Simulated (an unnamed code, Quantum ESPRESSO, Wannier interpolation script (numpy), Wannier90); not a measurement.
# Turning the moments of HfCo

The moments of HfCo are set along different axes. Does the Hall vector follow them, and does its size change?

Program: the unnamed code. Level of theory: PBE, plane waves, spinors with spin–orbit coupling; Wannier interpolation. Results are calculated unless marked as measured.

## Step 1: Set-up

It takes space group Pm-3m (No. 221, cubic). The conventional cell has a = 3.164 Å, b = 3.164 Å, c = 3.164 Å, α = 90.00°, β = 90.00°, γ = 90.00°. Nearest to Hf lie 8 Co at 2.74 Å. Co has 8 Hf at 2.74 Å nearest. Farther neighbours are not listed.

The cell is taken from the Crystallography Open Database. 

## Step 2: Self-consistent run, the unnamed code

Without spin–orbit coupling the anomalous Hall conductivity of a collinear magnet vanishes, so the run uses two-component states. It also sets the energy scale for the windows of the Wannier step. With the coupling on, the direction of the moments lowers the symmetry and decides which components may be finite. A path through the zone is solved too, as a test for the model.

Starting order: parallel moments, majority spin along (0.00, 0.00, 1.00).

Input file input.yaml:

```yaml
crystal:
  lattice:
    - [3.164, 0.0, 0.0]
    - [0.0, 3.164, 0.0]
    - [0.0, 0.0, 3.164]
  atoms:
    - { symbol: Hf, position: [0.5, 0.5, 0.5] }
    - { symbol: Co, position: [0.0, 0.0, 0.0], spin: 2.0, spin_axis: [0.0, 0.0, 1.0] }
kpoints:
  mp_grid: { grid: [7, 7, 7] }
  band_path:
    path:
      - [0.0, 0.0, 0.0]
      - [0.0, 0.5, 0.0]
      - [0.5, 0.5, 0.0]
      - [0.0, 0.0, 0.0]
      - [0.5, 0.5, 0.5]
      - [0.0, 0.5, 0.0]
    npoints: 15
scf:
  occupations: { method: fermi_dirac, width: 0.05 }
  n_extra_bands: 25
  max_iter: 120
hamiltonian:
  xc: pbe
  pseudopotentials: { kind: nc_fr }
magnetization:
  noncollinear: true
  spin_orbit: true
basis:
  ecutwfc: 1040.0
output:
  write_bands: true
  eigenvalues: true
checkpoint:
  write: ck
```

Run with:

```console
$ dft run input.yaml --threads 2 --pin off --max-ram 6144MiB --backend cpu --events-out ev --progress --plain --runs-dir out
```

Numbers of over 12 decimals in the logs are rounded to 6 here.

Output:

```text
Warning: basis.ecutwfc = 1040 eV is below the records' recommended 1306.14654 eV, and the density's cutoff is lower with it unless basis.ecutrho_ratio is high enough to keep the records' density cutoff: compare with a run at a higher cutoff
scf.n_extra_bands = 25 over 29 filled bands (N_el = 29.0): the run solves 54 bands
Engine: dft, aarch64-unknown-linux-gnu
Pseudopotentials: kind: nc_fr
[...]
k-point 0: bands = [... 25 lower, 15.7974, 15.8476, 15.8886, 17.8022, 17.8022, 18.4432, 18.4433, 22.1844, ... 21 higher]
  k-point 1: bands = [... 25 lower, 15.7739, 15.8728, 15.9073, 17.6224, 17.8486, 18.1971, 18.5017, 20.8810, ... 21 higher]
  k-point 2: bands = [... 25 lower, 15.7366, 15.8585, 16.0492, 17.1322, 17.4467, 17.5036, 18.2184, 19.3915, ... 21 higher]
  k-point 39: bands = [... 25 lower, 15.1067, 15.2281, 15.2922, 15.8138, 15.8208, 17.1072, 17.1099, 22.2707, ... 21 higher]
[key lines of the parts left out:]
SCF converged after 17 iterations
Magnetization: |M| = 0.7862 μB,  M = (+0.0000, -0.0000, +0.7862) μB
Free energy (F): -5702.896373 eV
Fermi energy:    17.141914 eV
```

Elapsed: 66 s, on 2 threads of Arm Neoverse V2, shared host; peak memory 0.68 GiB; 2.2 min of CPU time.

This step gave:

- Fermi energy: 17.14 eV
- magnetization: 0.7862 μB

The run ends ferromagnetic, in the typed pattern.

The cutoff lies under the one recommended for these potentials, to save time; total energies need not be converged at it.

## Step 3: Wannier functions

The dense sums are done on a tight-binding model made from this coarse mesh. The frozen window covers the Fermi energy, where the model has to be best; the outer window reaches high to give the trial orbitals states to project on.

Trial orbitals: Hf 6s, Hf 6p, Hf 5d, Co 4s, Co 4p and Co 3d (36 spinor functions). The windows are counted from the Fermi energy of the run before: outer to 39.5 eV above it, frozen to 3.0 eV.

input.yaml, the sections that differ from step 2:

```yaml
kpoints:
  mp_grid: { grid: [7, 7, 7] }
checkpoint:
  read: ck
  post_process_only: true
output:
  wannier:
    kmesh: [4, 4, 4]
    projections:
      - { species: Hf, l: s, shell: 6 }
      - { species: Hf, l: p, shell: 6 }
      - { species: Hf, l: d, shell: 5 }
      - { species: Co, l: s, shell: 4 }
      - { species: Co, l: p, shell: 4 }
      - { species: Co, l: d, shell: 3 }
    seedname: w
    disentanglement:
      window: [8.71, 56.59]
      frozen_window: [8.71, 20.14]
      conv_tol: 1.0e-07
      mix: 0.5
    minimise: true
    conv_tol: 1.0e-05
    max_iter: 1500
    write_tb: true
    ahc: { kmesh: [16, 16, 16], sigma_tolerance_s_per_cm: 10.0 }
# crystal, scf, hamiltonian, magnetization, basis: as in step 2
```

Output:

```text
[...]
Hf: the file doesn't list 6p, so it is added from the neutral free atom
Co: the file doesn't list 4p, so it is added from the neutral free atom
[...]
Crystal: 2 atoms, lattice volume = 31.674 Å³
Basis set: ecut = 1040 eV, 2469 PW (Γ)
Bands: 54, of which v1, the nominal top of the filled ones, is band 29 counted from 1 (28 counted from 0)
Symmetry: 8 space group operations + 8 with time reversal
[...]
k-point 2: bands = [... 25 lower, 15.7366, 15.8585, 16.0492, 17.1322, 17.4467, 17.5036, 18.2184, 19.3915, ... 21 higher]
  k-point 39: bands = [... 25 lower, 15.1067, 15.2281, 15.2922, 15.8138, 15.8208, 17.1072, 17.1099, 22.2707, ... 21 higher]
Wannier search: line search 1 of at most 1500: gauge-dependent spread (as the search counts it) 18.0006590 Å², largest recent change 8.1e0 Å² and fall left 8.3e-2 Å² against conv_tol 1.0e-5 Å², 0 stops escaped
[key lines of the parts left out:]
Magnetization: |M| = 0.7862 μB,  M = (-0.0000, -0.0000, +0.7862) μB
Free energy (F): -5702.896373 eV
Fermi energy:    17.141914 eV
```

It took 5.3 min on 2 threads; peak memory 1 GiB; 11 min of CPU time.

Numbers from this step:

```
gauge-invariant spread                         : 29.01 Å²
total spread                                   : 35.36 Å²
line searches of the spread                    : 34
subspace iterations                            : 95
mean miss of frozen states between mesh points : 0.009067 eV
```

The run warns that some states missed the solver's threshold; the test on the path below shows whether that reached the model.

## Step 4: Sums over the zone

Now the model is summed over the zone. Several meshes show the convergence; the finer ones use the symmetry of the state to skip equivalent points.

A script picks the subspace from the projections, lowers the spread by a short descent, and takes spin and orbital operators from the orthonormalised projections. Pairs of states closer than 0.02 eV are damped in the spin and orbital sums (the key broadening serves the optics alone). Meshes are rounded to multiples of the Wannier mesh, and the results are averaged over the point group, which imposes its zeros and equalities. The tops of the windows are set anew from the energies on the Wannier mesh. The key l_leaves_out drops the listed p shells from the orbital operator. Vectors are given as (σ_yz, σ_zx, σ_xy). The axis is that of the majority spin, which the programs print as a positive magnetization (up less down electrons); the magnetic moment of electrons points against their spin, so papers that count along it give the other sign.

Input file berry.in:

```
seed = w
model = projections
fermi_energy = 17.14191
temperature = 200
threads = 2
electrons = 13
moments = 0.000 -0.000 -0.048  0.000 -0.000 0.860
meshes = 16 16 16  36 36 36  56 56 56
reduce_mesh = true
outer_window = 8.71 55.46
frozen_window = 8.71 20.14
subspace_iterations = 15
spread_steps = 150
start = atomic
l_leaves_out = 2 5  # p shells of the metals
broadening = 0.1
plane = -0.0 -0.5 -0.5  0 1 0  0 0 1
plane_points = 61
node_window = 0.2
node_mesh = 14
tight_binding_limit = true
bands_file = bands.tsv
path = 0 0 0  0 0.5 0  0.5 0.5 0  0 0 0  0.5 0.5 0.5  0 0.5 0
check_window = 1.5
```

Run with:

```console
$ python berry.py berry.in
```

Output:

```text
Wannier interpolation of Berry-phase quantities

 bands 86, functions 36, k-points 64 (4 4 4), neighbours 6
 states in the outer window: 60 to 68; frozen: 16 to 22
 subspace: Omega_I = 29.6528 A^2 after 15 iterations; least singular value of the projections 4.45e-02; spread descent 30 steps; share on the trial orbitals 0.9888
 total spread 47.7687 A^2
   n      centre (A)                     spread (A^2)
   1    1.5820    1.5820    1.5820     1.6910
   2    1.5820    1.5820    1.5820     1.6897
   3    1.5820    1.5820    1.5820     2.2570
   4    1.5820    1.5820    1.5820     2.2581
   5    1.5820    1.5820    1.5820     2.2575
   6    1.5820    1.5820    1.5820     2.2586
[...]
sums are averaged over 16 operations of the point group (8 with time reversal)
 Fermi level of the model for 13 electrons at 200 K: 17.0994 eV (-42 meV from the typed one)

 bands on the path within 1.5 eV of the Fermi level: miss against the run's own, r.m.s. 16.8 meV, largest 99 meV (988 levels)
 model ready after 8 s

 anomalous Hall conductivity at the Fermi level (S/cm)
   mesh            T = 0: yz          zx          xy    |  T: yz          zx          xy       seconds   points summed
   16   16   16          0.0         0.0       778.8  |         0.0         0.0       588.1       5.0      4096
   36   36   36          0.0         0.0       545.9  |         0.0         0.0       478.6       5.9      4800
   56   56   56          0.0         0.0      1296.6  |         0.0         0.0       360.3      21.8     18432
 mesh 16 16 16: spin Hall z:xy x:yz y:zx     587.3     619.1     387.1; orbital    2557.0    2648.6    2808.5; Nernst   0.000   0.000  -1.229
 mesh 36 36 36: spin Hall z:xy x:yz y:zx     454.8     665.8     592.7; orbital    2333.7    2455.2    2799.3; Nernst   0.000   0.000  -3.283
 mesh 56 56 56: spin Hall z:xy x:yz y:zx     482.2     556.2     475.1; orbital    2594.6    2697.8    2709.6; Nernst   0.000   0.000  -0.977
 without the off-diagonal position elements, mesh 36 36 36, at T:         0.0         0.0       486.7
 largest part removed by the averaging on the shifted mesh 16 16 16 (noise of model and mesh): ahc 88, shc 99, ohc 136

 at the Fermi level, T = 200 K: states below 13.000, density of states 1.557 /eV a cell
 anomalous Nernst conductivity yz zx xy (A/(m K)):     0.000     0.000    -0.977
 plasma energies xx yy zz (eV):    4.497    4.497    4.519
 spin moment of the model (muB):    0.000    0.000    0.849
 orbital moment about the atoms (muB):   0.0000   0.0000   0.0700
 spin Hall conductivity ((hbar/e) S/cm); rows current, columns field
   x         0.0        0.0        0.0
             0.0        0.0      556.2
             0.0     -475.1        0.0
   y         0.0        0.0     -556.2
             0.0        0.0        0.0
           475.1        0.0        0.0
   z         0.0      482.2        0.0
          -482.2        0.0        0.0
             0.0        0.0        0.0
 orbital (atom-centred) Hall conductivity ((hbar/e) S/cm); rows current, columns field
   x         0.0        0.0        0.0
             0.0        0.0     2697.8
             0.0    -2709.6        0.0
   y         0.0        0.0    -2697.8
             0.0        0.0        0.0
          2709.6        0.0        0.0
   z         0.0     2594.6        0.0
         -2594.6        0.0        0.0
             0.0        0.0        0.0
[...]
curvature map on 61 x 61 points: largest |Omega| x y z (A^2)        0.0      106.3      114.4

 touching points of neighbouring bands within 0.2 eV: 40 found (7 s; the search isn't exhaustive)
    k (fractional)              lower band  E-EF (eV)  Chern number
  -0.4892  -0.4892  -0.5000       15      -0.086 line or unresolved
   0.4892   0.4892   0.5000       15      -0.086 line or unresolved
   0.3111   0.3111   0.3015       13       0.028 line or unresolved
  -0.1336   0.0135   0.5000       14      -0.030 line or unresolved
   0.0135  -0.1336   0.5000       14      -0.030 line or unresolved
  -0.5000   0.0000  -0.1341       14      -0.031 line or unresolved
   0.0000  -0.5000  -0.1341       14      -0.031 line or unresolved
   0.4517   0.1492   0.0000       14       0.100 line or unresolved
   0.1492   0.4518   0.0000       14       0.099 line or unresolved
  -0.1420  -0.4613   0.0000       14       0.043 line or unresolved
  -0.4613  -0.1420   0.0000       14       0.043 line or unresolved
  -0.5000  -0.3786   0.1697       14       0.044 line or unresolved
  -0.3786   0.5000   0.1697       14       0.044 line or unresolved
   0.2734   0.2377   0.5000       14       0.068 line or unresolved
   0.2377   0.2734  -0.5000       14       0.068 line or unresolved
   0.5000   0.1759   0.3684       14       0.046 line or unresolved
   0.1759   0.5000   0.3684       14       0.046 line or unresolved
   0.1097   0.1007  -0.5000       14       0.100 line or unresolved
   0.0000  -0.5000   0.1341       14      -0.031 line or unresolved
  -0.5000   0.0000   0.1341       14      -0.031 line or unresolved
   0.0482   0.1312   0.5000       14       0.017 line or unresolved
   0.1312   0.0482   0.5000       14       0.017 line or unresolved
   0.4917  -0.4139   0.0000       12      -0.012 line or unresolved
  -0.4139   0.4917   0.0000       12      -0.012 line or unresolved
  -0.4892   0.4892   0.5000       15      -0.086 line or unresolved
   0.4892  -0.4892   0.5000       15      -0.086 line or unresolved
   0.4997  -0.0742  -0.5000       12      -0.011 line or unresolved
  -0.0742   0.4997  -0.5000       12      -0.011 line or unresolved
   0.1546  -0.4961  -0.5000       14      -0.037 line or unresolved
  -0.4961   0.1546  -0.5000       14      -0.037 line or unresolved
   0.0738   0.4991   0.5000       12      -0.009 line or unresolved
   0.4991   0.0738  -0.5000       12      -0.009 line or unresolved
   0.2426  -0.2676   0.5000       14       0.069 line or unresolved
  -0.2676   0.2426   0.5000       14       0.069 line or unresolved
   0.5000   0.1759  -0.3684       14       0.046 line or unresolved
   0.1759   0.5000  -0.3684       14       0.046 line or unresolved
   0.4971  -0.1572  -0.5000       14      -0.060 line or unresolved
  -0.1572   0.4971  -0.5000       14      -0.060 line or unresolved
  -0.1759   0.5000  -0.3684       14       0.046 line or unresolved
   0.5000  -0.1759  -0.3684       14       0.046 line or unresolved

 done after 55 s
```

Elapsed: 56 s, on 2 threads; peak memory 0.34 GiB.

Counting electrons on the dense mesh moves the Fermi energy by -42 meV from the typed one; the mesh and smearing of the self-consistent run and the miss of the model all enter. All sums of the script use the moved value.

The model follows the run's bands within 1.5 eV of the Fermi energy to 17 meV r.m.s. and 99 meV at worst, inside the 50 and 400 meV that were set as limits.

On the meshes from coarse to fine the Hall conductivity along the spin axis at 200 K reads 588, 479 and 360 S/cm. The last step changes it by about 33 %, so the sum is not converged.

On the meshes from coarse to fine the spin Hall component z:xy at 200 K reads 587, 455 and 482 (hbar/e) S/cm. The last step changes it by about 6 %.

T = 200 K, mesh [56, 56, 56]. Anomalous Hall conductivity, xy against shift of the Fermi energy, zero at the neutral filling:

```csv
shift of the Fermi energy (eV),"anomalous Hall conductivity, xy (S/cm)"
-1.50,-42.6
-1.40,-117
-1.30,-943
-1.20,-1362
-1.10,-918
-1.00,-622
-0.90,-401
-0.80,-423
-0.65,-303
-0.55,-256
-0.45,-329
-0.35,-298
-0.25,-253
-0.15,-188
-0.05,124
0.00,360
0.05,341
0.15,-11.1
0.25,60.1
0.35,486
0.45,459
0.55,324
0.65,336
0.80,445
0.90,518
1.00,363
1.10,73.8
1.20,-1120
1.30,-219
1.40,-215
1.50,-121
```

T = 200 K, mesh [56, 56, 56]. The spin Hall conductivity, z:xy by shift of the Fermi energy, zero at the neutral filling:

```csv
shift of the Fermi energy (eV),"spin Hall conductivity, z:xy ((hbar/e) S/cm)"
-1.50,137
-1.40,316
-1.35,257
-1.25,414
-1.20,538
-1.10,508
-1.00,336
-0.95,287
-0.85,246
-0.75,256
-0.70,261
-0.60,261
-0.55,245
-0.45,235
-0.35,237
-0.30,240
-0.20,267
-0.10,340
-0.05,382
0.00,482
0.05,470
0.10,398
0.20,368
0.30,371
0.35,414
0.45,369
0.55,278
0.60,224
0.70,19.9
0.75,-103
0.85,-348
0.95,-506
1.00,-557
1.10,-696
1.20,-651
1.25,-565
1.35,-501
1.40,-459
1.50,-488
```

## Step 5: SCF on spinors, the unnamed code

The moments are set along another axis, and the chain is run anew.

Starting order: parallel moments, majority spin along (0.58, 0.58, 0.58).

input.yaml, the sections that differ from step 3:

```yaml
crystal:
  lattice:
    - [3.164, 0.0, 0.0]
    - [0.0, 3.164, 0.0]
    - [0.0, 0.0, 3.164]
  atoms:
    - { symbol: Hf, position: [0.5, 0.5, 0.5] }
    - { symbol: Co, position: [0.0, 0.0, 0.0], spin: 2.0, spin_axis: [0.57735027, 0.57735027, 0.57735027] }
kpoints:
  mp_grid: { grid: [7, 7, 7] }
  band_path:
    path:
      - [0.0, 0.0, 0.0]
      - [0.0, 0.5, 0.0]
      - [0.5, 0.5, 0.0]
      - [0.0, 0.0, 0.0]
      - [0.5, 0.5, 0.5]
      - [0.0, 0.5, 0.0]
    npoints: 15
output:
  write_bands: true
  eigenvalues: true
checkpoint:
  write: ck
# scf, hamiltonian, magnetization, basis: as in step 3
```

Run with:

```console
$ dft run input.yaml --threads 2 --pin off --max-ram 6144MiB --backend cpu --events-out ev --progress --plain --runs-dir out
```

Output:

```text
[...]
Crystal: 2 atoms, lattice volume = 31.674 Å³
Basis set: ecut = 1040 eV, 2469 PW (Γ)
Bands: 54, of which v1, the nominal top of the filled ones, is band 29 counted from 1 (28 counted from 0)
Symmetry: 6 space group operations + 6 with time reversal
[...]
k-points: 44 of 343 (time reversal used)
[...]
k-point 0: bands = [... 25 lower, 15.7980, 15.8469, 15.8891, 17.8026, 17.8026, 18.4433, 18.4433, 22.1845, ... 21 higher]
  k-point 1: bands = [... 25 lower, 15.7897, 15.8461, 15.9198, 17.6229, 17.8490, 18.1969, 18.5017, 20.8856, ... 21 higher]
  k-point 2: bands = [... 25 lower, 15.7637, 15.8338, 16.0523, 17.1330, 17.4468, 17.5033, 18.2181, 19.3919, ... 21 higher]
  k-point 43: bands = [... 25 lower, 15.0940, 15.2365, 15.2890, 15.8159, 15.8201, 17.1078, 17.1091, 22.2711, ... 21 higher]
[key lines of the parts left out:]
SCF converged after 17 iterations
Magnetization: |M| = 0.7852 μB,  M = (+0.4533, +0.4533, +0.4533) μB
Free energy (F): -5702.896282 eV
Fermi energy:    17.142471 eV
```

The job ended after 66 s (2 threads; peak memory 0.69 GiB).

Read from the output:

- Fermi energy: 17.14 eV
- magnetization: 0.7852 μB

The run ends ferromagnetic, in the typed pattern.

## Step 6: Wannier functions

The Wannier step is made anew for this run.

Trial orbitals: Hf 6s, Hf 6p, Hf 5d, Co 4s, Co 4p and Co 3d (36 spinor functions). The windows are counted from the Fermi energy of the run before: outer to 39.5 eV above it, frozen to 3.0 eV.

input.yaml, the sections that differ from step 5:

```yaml
kpoints:
  mp_grid: { grid: [7, 7, 7] }
checkpoint:
  read: ck
  post_process_only: true
output:
  wannier:
    kmesh: [4, 4, 4]
    projections:
      - { species: Hf, l: s, shell: 6 }
      - { species: Hf, l: p, shell: 6 }
      - { species: Hf, l: d, shell: 5 }
      - { species: Co, l: s, shell: 4 }
      - { species: Co, l: p, shell: 4 }
      - { species: Co, l: d, shell: 3 }
    seedname: w
    disentanglement: { window: [8.71, 56.59], frozen_window: [8.71, 20.14] }
# crystal, scf, hamiltonian, magnetization, basis: as in step 5
```

Output:

```text
[...]
Hf: the file doesn't list 6p, so it is added from the neutral free atom
Co: the file doesn't list 4p, so it is added from the neutral free atom
[...]
Crystal: 2 atoms, lattice volume = 31.674 Å³
Basis set: ecut = 1040 eV, 2469 PW (Γ)
Bands: 54, of which v1, the nominal top of the filled ones, is band 29 counted from 1 (28 counted from 0)
Symmetry: 6 space group operations + 6 with time reversal
[...]
--- Band table (eV; the first three rows and the last of 44) ---
  k-point 0: bands = [... 25 lower, 15.7980, 15.8469, 15.8891, 17.8026, 17.8026, 18.4433, 18.4433, 22.1845, ... 21 higher]
  k-point 1: bands = [... 25 lower, 15.7897, 15.8461, 15.9198, 17.6229, 17.8490, 18.1969, 18.5017, 20.8856, ... 21 higher]
  k-point 2: bands = [... 25 lower, 15.7637, 15.8338, 16.0523, 17.1330, 17.4468, 17.5033, 18.2181, 19.3919, ... 21 higher]
  k-point 43: bands = [... 25 lower, 15.0940, 15.2365, 15.2890, 15.8159, 15.8201, 17.1078, 17.1091, 22.2711, ... 21 higher]
[key lines of the parts left out:]
Magnetization: |M| = 0.7852 μB,  M = (+0.4533, +0.4533, +0.4533) μB
Free energy (F): -5702.896282 eV
Fermi energy:    17.142471 eV
```

It took 1.7 min on 2 threads; peak memory 1 GiB.

The run warns that some states missed the solver's threshold; the test on the path below shows whether that reached the model.

The run wrote the overlaps, projections and energies for the next step.

(Continued in part 2 of 2.)

[Logs and program files are shortened in this print: banners, set-up blocks, solver, clock and traceback lines can be left out without a mark of their own.]

[Logs are printed without paths, hosts, clocks, repeated set-up lines and the standing remarks that a program may print on its own settings, such as how far it seeks lower states.]

[Hosts, paths, dates, database ids (printed as entryN), source tags and the programs' standing remarks are cut or masked in the printed files.]

[Where a cell is said to come from a database of computed structures, the database is the Materials Project.]

[Lattice constants of own cells that a recipe calls measured were typed without a cited source.]

[This study's Quantum ESPRESSO runs used version 7.5.]
